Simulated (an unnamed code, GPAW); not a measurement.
# CsS3Br (model structure): optical spectrum from first principles

Wanted: where CsS3Br (model structure) starts to absorb, how strongly, and its refractive index. The cell was made here by substitution or stacking, whether or not such a phase is known. It was built so: All Cl replaced by Br and O replaced by S in the R3m structure of CsClO3. The cell is first relaxed with the unnamed code.

Program: GPAW 26.7.0. Level of theory: DFT, PBE, plane-wave PAW (GPAW data sets), scalar-relativistic, RPA, optical limit. Results are calculated unless marked as measured.

**1. The starting structure**

It takes space group R3m (No. 160, trigonal). The conventional cell has a = 7.859 Å, b = 7.859 Å, c = 10.097 Å, α = 90.00°, β = 90.00°, γ = 120.00°. Nearest to Cs lie 12 S at 3.94 to 4.36 Å and 4 Br at 4.70 to 4.73 Å. Nearest to Br lie 3 S at 1.82 Å and 4 Cs at 4.70 to 4.73 Å. S has 1 Br at 1.82 Å and 4 Cs at 3.94 to 4.36 Å nearest. All Cl replaced by Br and O replaced by S in the R3m structure of CsClO3. Farther neighbours and most contacts between anions are not listed.

**2. Relaxation**

Spectra hang on bond lengths, so the cell is first brought to its minimum.

This step: DFT, PBE, plane-wave PAW, default files, scalar-relativistic, relaxation (unnamed code).

Contents of input.yaml:

```yaml
crystal:
  lattice:
    - [3.9293860281, 2.2686320811, 3.3658315]
    - [-3.9293860281, 2.2686320811, 3.3658315]
    - [0.0, -4.5372641622, 3.3658315]
  atoms:
    - { symbol: Cs, position: [0.0, 0.0, 0.0] }
    - { symbol: Br, position: [0.4652, 0.4652, 0.4652] }
    - { symbol: S, position: [0.1505, 0.5216, 0.5216] }
    - { symbol: S, position: [0.5216, 0.5216, 0.1505] }
    - { symbol: S, position: [0.5216, 0.1505, 0.5216] }
kpoints:
  mp_grid: { grid: [4, 4, 4] }
scf:
  occupations: { method: fermi_dirac, width: 0.05 }
hamiltonian:
  xc: pbe
output:
  forces: true
  stress: true
relax:
  f_tol: 0.02
  max_steps: 50
  cell: {}
```

Run with:

```bash
> dft run input.yaml --threads 1 --pin off --max-ram 4096MiB --backend cpu --events-out ev --progress --plain --runs-dir out
```

Numbers of over 12 decimals in the logs are rounded to 6 here.

Log:

```text
Engine: dft, aarch64-unknown-linux-gnu
Pseudopotentials: kind: paw
Pseudopotential: Cs, paw, valence charge 9, recommended cutoff 420 eV (normal), Cs.paw
Pseudopotential: Br, paw, valence charge 7, recommended cutoff 420 eV (normal), Br.paw
Pseudopotential: S, paw, valence charge 6, recommended cutoff 420 eV (normal), S.paw
Functional definition: PBE
  parameter kappa = 0.804
  parameter beta = 0.066725
  exchange = pbe_x(kappa = kappa, mu = beta*pi^2/3)
  correlation = pbe_c(beta = beta)
Crystal: 5 atoms, lattice volume = 180.025 Å³
Basis set: ecut = 420 eV, 3557 PW (Γ), exchange–correlation on 80×80×80 points (8 copies of the dense FFT grid, shifted against one another)
Bands: 22, of which v1, the nominal top of the filled ones, is band 17 counted from 1 (16 counted from 0)
Symmetry: 6 space group operations
Space group: R3m (ITA 160), of the structure as read, at distance tolerance 5.6e-5 Å
k-points: 13 of 64 (time reversal used)
Non-local potential: Cs, projectors of the file, l = 0: 3, l = 1: 2, l = 2: 2, l = 3: 2
Non-local potential: Br, projectors of the file, l = 0: 2, l = 1: 2, l = 2: 2
Non-local potential: S, projectors of the file, l = 0: 2, l = 1: 2, l = 2: 2
PAW form: soft (Blöchl's): semilocal exchange-correlation on the pseudo side does not see the compensation charge
PAW one-centre angular grid: Cs, 194 points (default); XC on 64 Gauss nodes
PAW one-centre angular grid: Br, 110 points (default); XC on 64 Gauss nodes
PAW one-centre angular grid: S, 110 points (default); XC on 64 Gauss nodes
Initial density: superposition of atomic densities (neutral atoms: chi_scale 0, normalization atom), corrected by the library's trained network
Initial wavefunctions: pseudopotential atomic-orbital guess
Functional: x = pbe(κ = 0.804, μ = 0.219515), c = pbe(β = 0.066725)
SCF iter   1: F=—  HF=-11153.343878 eV  |F-HF|=—  |Δ(HF+E_count)|=         —  Δρ=3.26e-3  dr2=2.45e-2  ethr=1.77e-3  ⟨swp⟩=8.5  Hψ=1975  notcnv=0
preconditioner: auto → Resta (q_TF=auto, 2.067 Å⁻¹)  ε∞=3.1  [insulator: Δε(μ)=2.577 eV  Ē_g=10.397 eV  σ=0.050 eV  W_gap=1.00  n_scr=26 (ndim 8)  ℏωp=15.2 eV  f_vac=0.078  D(μ)=0.00/eV (n_scr^D=0)  ε∞_Penn≈3.1]
SCF iter   2: F=—  HF=-11153.332392 eV  |F-HF|=—  |Δ(HF+E_count)|=   1.15e-2  Δρ=1.58e-3  dr2=4.93e-3  ethr=7.21e-5  ⟨swp⟩=2.0  Hψ=630  notcnv=0  defer=6
SCF iter   3: F=—  HF=-11153.332232 eV  |F-HF|=—  |Δ(HF+E_count)|=   1.60e-4  Δρ=6.98e-4  dr2=1.06e-3  ethr=1.45e-5  ⟨swp⟩=2.1  Hψ=495  notcnv=0  defer=6
SCF iter   4: F=—  HF=-11153.332834 eV  |F-HF|=—  |Δ(HF+E_count)|=   6.03e-4  Δρ=1.45e-4  dr2=6.71e-5  ethr=3.13e-6  ⟨swp⟩=2.0  Hψ=431  notcnv=0  defer=6
SCF iter   5: F=—  HF=-11153.333061 eV  |F-HF|=—  |Δ(HF+E_count)|=   2.27e-4  Δρ=3.35e-5  dr2=4.41e-6  ethr=1.97e-7  ⟨swp⟩=2.0  Hψ=443  notcnv=0  defer=6
SCF iter   6: F=—  HF=-11153.333065 eV  |F-HF|=—  |Δ(HF+E_count)|=   3.36e-6  Δρ=1.32e-5  dr2=5.24e-7  ethr=1.30e-8  ⟨swp⟩=2.0  Hψ=469  notcnv=0  defer=6
SCF iter   7: F=-11153.333065 eV  HF=-11153.333065 eV  |F-HF|=3.39e-8  |Δ(HF+E_count)|=   2.10e-7  Δρ=3.62e-6  dr2=3.35e-8  ethr=2.94e-10  ⟨swp⟩=6.0  Hψ=1257  notcnv=0
SCF 1 converged in 7 iterations: F = -11153.333065 eV  dr2 = 3.35e-8
  greatest PAW one-centre occupation: 0.925 electrons in one spin orbital (limit 2), on the Cs atom at site 0 (counted from 0), in its partial waves of l = 0
relax step   1: F+E_penalty+E_count = -11153.33306475 eV  Δ(F+E_penalty+E_count) = +0.000e0 eV  max|allowed force component| = 1.357e1 eV/Å  Δτ_max = 0.0000 Å  P = +21.085 GPa  Ω = 180.025 Å³  (7 SCF iters, dr2 threshold 1.00e-7 eV, accepted)
Crystal: 5 atoms, lattice volume = 184.776 Å³
Basis set: ecut = 420 eV, 3617 PW (Γ), exchange–correlation on 80×80×80 points (8 copies of the dense FFT grid, shifted against one another)
Initial density: handed on by an earlier stage of this run
Initial wavefunctions: those handed on with the density
iter 1 solved again at ethr=2.41e-3 eV; its pass at ethr=3.10e-3 eV (dr2=8.18e-1 eV) is discarded
SCF iter   1: F=—  HF=-11158.717515 eV  |F-HF|=—  |Δ(HF+E_count)|=         —  Δρ=1.88e-2  dr2=8.09e-1  ethr=2.41e-3  ⟨swp⟩=1.0  Hψ=2090  notcnv=0
preconditioner: auto → Resta (q_TF=auto, 2.058 Å⁻¹)  ε∞=3.7  [insulator: Δε(μ)=1.226 eV  Ē_g=9.187 eV  σ=0.050 eV  W_gap=1.00  n_scr=26 (ndim 8)  ℏωp=15.0 eV  f_vac=0.052  D(μ)=0.00/eV (n_scr^D=0)  ε∞_Penn≈3.7]
SCF iter   2: F=—  HF=-11158.485092 eV  |F-HF|=—  |Δ(HF+E_count)|=   2.32e-1  Δρ=7.75e-3  dr2=9.06e-2  ethr=2.38e-3  ⟨swp⟩=2.1  Hψ=410  notcnv=0
SCF iter   3: F=—  HF=-11158.462139 eV  |F-HF|=—  |Δ(HF+E_count)|=   2.30e-2  Δρ=1.97e-3  dr2=6.77e-3  ethr=2.66e-4  ⟨swp⟩=3.9  Hψ=677  notcnv=0  defer=5
SCF iter   4: F=—  HF=-11158.461749 eV  |F-HF|=—  |Δ(HF+E_count)|=   3.90e-4  Δρ=4.70e-4  dr2=6.72e-4  ethr=1.99e-5  ⟨swp⟩=2.5  Hψ=467  notcnv=0  defer=5
SCF iter   5: F=—  HF=-11158.461867 eV  |F-HF|=—  |Δ(HF+E_count)|=   1.18e-4  Δρ=1.29e-4  dr2=6.76e-5  ethr=1.98e-6  ⟨swp⟩=2.6  Hψ=506  notcnv=0  defer=5
SCF iter   6: F=—  HF=-11158.461822 eV  |F-HF|=—  |Δ(HF+E_count)|=   4.50e-5  Δρ=3.57e-5  dr2=4.07e-6  ethr=1.99e-7  ⟨swp⟩=2.2  Hψ=407  notcnv=0  defer=5
SCF iter   7: F=-11158.461826 eV  HF=-11158.461826 eV  |F-HF|=2.53e-7  |Δ(HF+E_count)|=   3.63e-6  Δρ=9.22e-6  dr2=2.34e-7  ethr=1.47e-9  ⟨swp⟩=5.7  Hψ=1228  notcnv=0
SCF 2 converged in 7 iterations: F = -11158.461826 eV  dr2 = 2.34e-7
relax step   2: F+E_penalty+E_count = -11158.46182599 eV  Δ(F+E_penalty+E_count) = -5.129e0 eV  max|allowed force component| = 2.245e0 eV/Å  Δτ_max = 0.1930 Å  P = +3.610 GPa  Ω = 184.776 Å³  energy of the carried Pulay correction = -1.595e-4 eV  (7 SCF iters, dr2 threshold 5.00e-7 eV, accepted)
Crystal: 5 atoms, lattice volume = 188.444 Å³
Basis set: ecut = 420 eV, 3683 PW (Γ), exchange–correlation on 80×80×80 points (8 copies of the dense FFT grid, shifted against one another)
iter 1 solved again at ethr=1.72e-3 eV; its pass at ethr=3.10e-3 eV (dr2=5.85e-1 eV) is discarded
SCF iter   1: F=—  HF=-11158.997736 eV  |F-HF|=—  |Δ(HF+E_count)|=         —  Δρ=1.62e-2  dr2=5.86e-1  ethr=1.72e-3  ⟨swp⟩=1.0  Hψ=1838  notcnv=0
preconditioner: auto → Resta (q_TF=auto, 2.051 Å⁻¹)  ε∞=3.7  [insulator: Δε(μ)=0.864 eV  Ē_g=8.943 eV  σ=0.050 eV  W_gap=1.00  n_scr=26 (ndim 8)  ℏωp=14.8 eV  f_vac=0.040  D(μ)=0.00/eV (n_scr^D=0)  ε∞_Penn≈3.7]
SCF iter   2: F=—  HF=-11158.827666 eV  |F-HF|=—  |Δ(HF+E_count)|=   1.70e-1  Δρ=7.31e-3  dr2=1.20e-1  ethr=1.72e-3  ⟨swp⟩=2.0  Hψ=416  notcnv=0
SCF iter   3: F=—  HF=-11158.786306 eV  |F-HF|=—  |Δ(HF+E_count)|=   4.14e-2  Δρ=1.26e-3  dr2=5.54e-3  ethr=3.52e-4  ⟨swp⟩=2.5  Hψ=552  notcnv=0
[...]
relax step  17: F+E_penalty+E_count = -11161.41134409 eV  Δ(F+E_penalty+E_count) = -4.536e-1 eV  max|allowed force component| = 6.616e-1 eV/Å  Δτ_max = 0.0365 Å  P = +0.066 GPa  Ω = 194.794 Å³  energy of the carried Pulay correction = -4.826e-4 eV  (7 SCF iters, dr2 threshold 5.00e-7 eV, accepted)
relax step  18: F+E_penalty+E_count = -11161.52262767 eV  Δ(F+E_penalty+E_count) = -1.113e-1 eV  max|allowed force component| = 8.707e-1 eV/Å  Δτ_max = 0.1112 Å  P = +1.076 GPa  Ω = 201.807 Å³  energy of the carried Pulay correction = -6.988e-4 eV  (7 SCF iters, dr2 threshold 5.00e-7 eV, accepted)
relax step  19: F+E_penalty+E_count = -11161.63100736 eV  Δ(F+E_penalty+E_count) = -1.084e-1 eV  max|allowed force component| = 3.644e-1 eV/Å  Δτ_max = 0.2000 Å  P = +0.314 GPa  Ω = 204.370 Å³  energy of the carried Pulay correction = -7.759e-4 eV  (7 SCF iters, dr2 threshold 5.00e-7 eV, accepted)
relax step  20: F+E_penalty+E_count = -11161.70111903 eV  Δ(F+E_penalty+E_count) = -7.011e-2 eV  max|allowed force component| = 1.530e-1 eV/Å  Δτ_max = 0.2000 Å  P = +0.110 GPa  Ω = 199.172 Å³  energy of the carried Pulay correction = -6.185e-4 eV  (7 SCF iters, dr2 threshold 5.00e-7 eV, accepted)
relax step  21: F+E_penalty+E_count = -11161.75736621 eV  Δ(F+E_penalty+E_count) = -5.625e-2 eV  max|allowed force component| = 1.401e-1 eV/Å  Δτ_max = 0.1947 Å  P = -0.171 GPa  Ω = 196.482 Å³  energy of the carried Pulay correction = -5.354e-4 eV  (6 SCF iters, dr2 threshold 5.00e-7 eV, accepted)
relax step  22: F+E_penalty+E_count = -11161.81530521 eV  Δ(F+E_penalty+E_count) = -5.794e-2 eV  max|allowed force component| = 1.276e-1 eV/Å  Δτ_max = 0.1948 Å  P = -0.201 GPa  Ω = 192.645 Å³  energy of the carried Pulay correction = -4.148e-4 eV  (6 SCF iters, dr2 threshold 5.00e-7 eV, accepted)
relax step  23: F+E_penalty+E_count = -11161.82361165 eV  Δ(F+E_penalty+E_count) = -8.306e-3 eV  max|allowed force component| = 2.717e-1 eV/Å  Δτ_max = 0.1919 Å  P = +0.211 GPa  Ω = 186.873 Å³  energy of the carried Pulay correction = -2.286e-4 eV  (6 SCF iters, dr2 threshold 5.00e-7 eV, accepted)
relax step  24: F+E_penalty+E_count = -11161.84028395 eV  Δ(F+E_penalty+E_count) = -1.667e-2 eV  max|allowed force component| = 5.171e-2 eV/Å  Δτ_max = 0.1516 Å  P = -0.064 GPa  Ω = 189.977 Å³  energy of the carried Pulay correction = -3.295e-4 eV  (6 SCF iters, dr2 threshold 5.00e-7 eV, accepted)
relax step  25: F+E_penalty+E_count = -11161.84780721 eV  Δ(F+E_penalty+E_count) = -7.523e-3 eV  max|allowed force component| = 1.059e-1 eV/Å  Δτ_max = 0.0261 Å  P = -0.172 GPa  Ω = 188.591 Å³  energy of the carried Pulay correction = -2.846e-4 eV  (5 SCF iters, dr2 threshold 5.00e-7 eV, accepted)
relax step  26: F+E_penalty+E_count = -11161.85178485 eV  Δ(F+E_penalty+E_count) = -3.978e-3 eV  max|allowed force component| = 9.837e-2 eV/Å  Δτ_max = 0.0818 Å  P = +0.106 GPa  Ω = 185.395 Å³  energy of the carried Pulay correction = -1.800e-4 eV  (6 SCF iters, dr2 threshold 5.00e-7 eV, accepted)
relax step  27: F+E_penalty+E_count = -11161.85567554 eV  Δ(F+E_penalty+E_count) = -3.891e-3 eV  max|allowed force component| = 8.954e-3 eV/Å  Δτ_max = 0.0506 Å  P = +0.023 GPa  Ω = 185.080 Å³  energy of the carried Pulay correction = -1.696e-4 eV  (5 SCF iters, dr2 threshold 5.00e-7 eV, accepted)
relax step  28: F+E_penalty+E_count = -11161.85578526 eV  Δ(F+E_penalty+E_count) = -1.097e-4 eV  max|allowed force component| = 2.395e-3 eV/Å  Δτ_max = 0.0090 Å  P = +0.015 GPa  Ω = 185.147 Å³  energy of the carried Pulay correction = -1.718e-4 eV  (7 SCF iters, accepted)
Initial wavefunctions: pseudopotential atomic-orbital guess (no wavefunctions were taken with the density)
iter 1 solved again at ethr=3.44e-7 eV; its pass at ethr=3.10e-3 eV (dr2=1.17e-4 eV) is discarded
SCF iter   1: F=—  HF=-11161.856179 eV  |F-HF|=—  |Δ(HF+E_count)|=         —  Δρ=5.00e-5  dr2=4.54e-7  ethr=3.44e-7  ⟨swp⟩=3.1  Hψ=2525  notcnv=0
preconditioner: auto → Resta (q_TF=auto, 2.057 Å⁻¹)  ε∞=3.8  [insulator: Δε(μ)=1.568 eV  Ē_g=8.857 eV  σ=0.050 eV  W_gap=1.00  n_scr=26 (ndim 8)  ℏωp=14.9 eV  f_vac=0.060  D(μ)=0.00/eV (n_scr^D=0)  ε∞_Penn≈3.8]
SCF iter   2: F=—  HF=-11161.856432 eV  |F-HF|=—  |Δ(HF+E_count)|=   2.54e-4  Δρ=2.64e-5  dr2=1.27e-7  ethr=1.33e-9  ⟨swp⟩=2.2  Hψ=508  notcnv=0
SCF iter   3: F=—  HF=-11161.856434 eV  |F-HF|=—  |Δ(HF+E_count)|=   2.01e-6  Δρ=1.80e-6  dr2=4.39e-9  ethr=3.72e-10  ⟨swp⟩=2.0  Hψ=498  notcnv=0
SCF iter   4: F=—  HF=-11161.856434 eV  |F-HF|=—  |Δ(HF+E_count)|=  9.68e-10  Δρ=5.88e-7  dr2=4.59e-10  ethr=1.29e-11  ⟨swp⟩=2.5  Hψ=509  notcnv=0
SCF iter   5: F=-11161.856434 eV  HF=-11161.856434 eV  |F-HF|=5.46e-12  |Δ(HF+E_count)|=  6.18e-11  Δρ=1.16e-7  dr2=2.65e-11  ethr=1.00e-12  ⟨swp⟩=5.3  Hψ=1213  notcnv=0
SCF 29 converged in 5 iterations: F = -11161.856434 eV  dr2 = 2.65e-11
relax step  29: F+E_penalty+E_count = -11161.85643415 eV  Δ(F+E_penalty+E_count) = -6.489e-4 eV  max|allowed force component| = 2.397e-3 eV/Å  Δτ_max = 0.0000 Å  P = +0.021 GPa  Ω = 185.147 Å³  stress off target by 3.50e-2 GPa  SCF on the basis re-selected at this cell (its energy is not comparable with the rows above)  (5 SCF iters)
basis re-selected at this cell: Δ(F+E_penalty+E_count) = -6.489e-4 eV, ΔP = +0.006 GPa vs the last step (what re-selecting the basis moved, of the pressure what is left beyond the Pulay correction that the steps carried, after the strain that the cell walked since its last selection, with what the two solves' SCF thresholds leave and, on support functions, any second-order correction that the steps lacked; it is no m [...]
SCF converged after 5 iterations
Free energy (F): -11161.856434 eV
Harris-Foulkes:  -11161.856434 eV  (|F-HF|=5.46e-12)
Internal energy: -11161.856434 eV  (E = F + TS)
E sigma→0 (E₀):  -11161.856434 eV
Entropy (-TS):   -0.000000 eV (-0.000 meV/atom)
Fermi energy:    2.831862 eV
--- Per-component energies (eV) ---
  E_band       = -158.897437
  E_kinetic    = 590.607811
  E_local      = -1138.894913  (includes V_loc(G=0)·N_el)
  E_nonlocal   = 187.552729
  E_hartree    = 368.685283
  E_xc         = -727.346667
  E_vxc        = -488.358250  (∫ρ·V_xc dr)
  E_paw        = -9113.972296  (= ΣΔE_a)
  E_vpaw       = -47.175400  (= ΣTr[D̂ρ^β])
  E_aug_tail   = 0.000003  (compensation charges beyond the density's cutoff)
  E_ewald      = -1328.488385
  E_smearing   = -0.000000  (= −TS)
  E_closure    = 0.000000  (closes the sum)
  Σ components = -11161.856434   (vs F -11161.856434, Δ=0.00e0)
--- Forces (eV/Å), atoms counted from 1 ---
  atom   1  Cs     0.00000000    -0.00000000     0.00239664
  atom   2  Br    -0.00000000     0.00000000     0.00134352
  atom   3  S     -0.00024677    -0.00014247    -0.00124674
  atom   4  S      0.00000000     0.00028494    -0.00124674
  atom   5  S      0.00024677    -0.00014247    -0.00124674
  max |Σ_I F_I| component: 7.05e-8 eV/Å
--- Stress (GPa, compression-positive) ---
        0.014645      -0.000000       0.000000
       -0.000000       0.014645       0.000000
       -0.000000       0.000000       0.035005
  P = ⅓ Tr σ = 0.0214 GPa (0.214 kbar)
--- Relaxed structure (28 steps of the walk, 28 accepted, 1 SCFs on fresh bases) ---
  F+E_penalty+E_count = -11161.85643415 eV   max|allowed force component| = 2.397e-3 eV/Å   (the final SCF, on the basis selected at the relaxed cell)
  cell:  # Å, volume = 185.1468 Å³
    - [3.804426, 2.196486, 3.692728]
    - [-3.804426, 2.196486, 3.692728]
    - [2.818522912480332e-17, -4.392972, 3.692728]
  atoms:
    - { symbol: Cs, position: [0.052191, 0.052191, 0.052191] }
    - { symbol: Br, position: [0.372822, 0.372822, 0.372822] }
    - { symbol: S, position: [-0.069000, 0.651444, 0.651444] }
    - { symbol: S, position: [0.651444, 0.651444, -0.069000] }
    - { symbol: S, position: [0.651444, -0.069000, 0.651444] }
```

Wall time 1.8 min (1 thread of Arm Neoverse V2, shared host); peak memory 0.38 GiB.

The steps of the relaxation (22 of 29):

```
step  energy less that of the first step (eV)  largest force component (eV/Å)  pressure (GPa)  volume (Å³)
   1                                   0.0000                         13.5729           21.08       180.02
   2                                  -5.1288                          2.2449            3.61       184.78
   4                                  -5.5976                          0.8129            0.51       187.35
   5                                  -5.7096                          0.1042           -0.21       178.59
   6                                  -5.7502                          0.0907            0.17       167.24
   8                                  -5.7649                          0.0868            0.11       166.09
   9                                  -5.7697                          0.0522            0.15       166.50
  10                                  -5.7772                          0.0189            0.06       169.37
  12                                  -5.8096                          0.1920            0.27       173.14
  13                                  -5.8304                          0.3280            0.60       172.65
  14                                  -6.1207                          1.5912            0.99       173.21
  16                                  -7.6247                          0.9045            4.70       175.25
  17                                  -8.0783                          0.6616            0.07       194.79
  18                                  -8.1896                          0.8707            1.08       201.81
  20                                  -8.3681                          0.1530            0.11       199.17
  21                                  -8.4243                          0.1401           -0.17       196.48
  22                                  -8.4822                          0.1277           -0.20       192.64
  24                                  -8.5072                          0.0517           -0.06       189.98
  25                                  -8.5147                          0.1059           -0.17       188.59
  26                                  -8.5187                          0.0984            0.11       185.39
  28                                  -8.5227                          0.0024            0.02       185.15
 29*                                  -8.5234                          0.0024            0.02       185.15
```

Relaxation steps marked * repeat the geometry before them on a plane-wave basis chosen anew for their cell, so energy and pressure can jump there. Other such steps can lie between the rows shown.

The run keeps the 6 symmetry operations that it works with, so distortions that break them were not tested.

```csv
"conventional cell, symmetrised",before,after,change
a (Å),7.859,7.609,-3.2 %
b (Å),7.859,7.609,-3.2 %
c (Å),10.097,11.078,+9.7 %
volume (Å³/atom),36.00,37.03,+2.8 %
```

The atoms that moved most (Å, as changes of fractional coordinates times the final cell):

```csv
atom,dx,dy,dz,length
S5,1.329,-0.767,0.148,1.542
S4,0.000,1.535,0.148,1.542
S3,-1.329,-0.767,0.148,1.542
Br2,0.000,0.000,-1.023,1.023
Cs1,0.000,0.000,0.578,0.578
```

The relaxed structure:

```cif
data_structure
_symmetry_space_group_name_H-M 'P 1'
_symmetry_Int_Tables_number 1
_cell_length_a 5.7389
_cell_length_b 5.7389
_cell_length_c 5.7389
_cell_angle_alpha 83.047
_cell_angle_beta 83.047
_cell_angle_gamma 83.047
_cell_volume 185.15
loop_
_atom_site_label
_atom_site_type_symbol
_atom_site_fract_x
_atom_site_fract_y
_atom_site_fract_z
_atom_site_occupancy
Cs1 Cs 0.05219 0.05219 0.05219 1
Br2 Br 0.37282 0.37282 0.37282 1
S3 S 0.93100 0.65144 0.65144 1
S4 S 0.65144 0.65144 0.93100 1
S5 S 0.65144 0.93100 0.65144 1
```

The relaxation ends with a largest force component of 0.0024 eV/Å and a pressure of 0.02 GPa.

(Part 1 of 2 ends here.)

[Machine, clock and banner lines and Python warnings are left out of the logs.]

[Logs are printed without paths, hosts, clocks, repeated set-up lines and the standing remarks that a program may print on its own settings, such as how far it seeks lower states.]

[Hosts, paths, dates, database ids (printed as entryN), source tags and the programs' standing remarks are cut or masked in the printed files.]
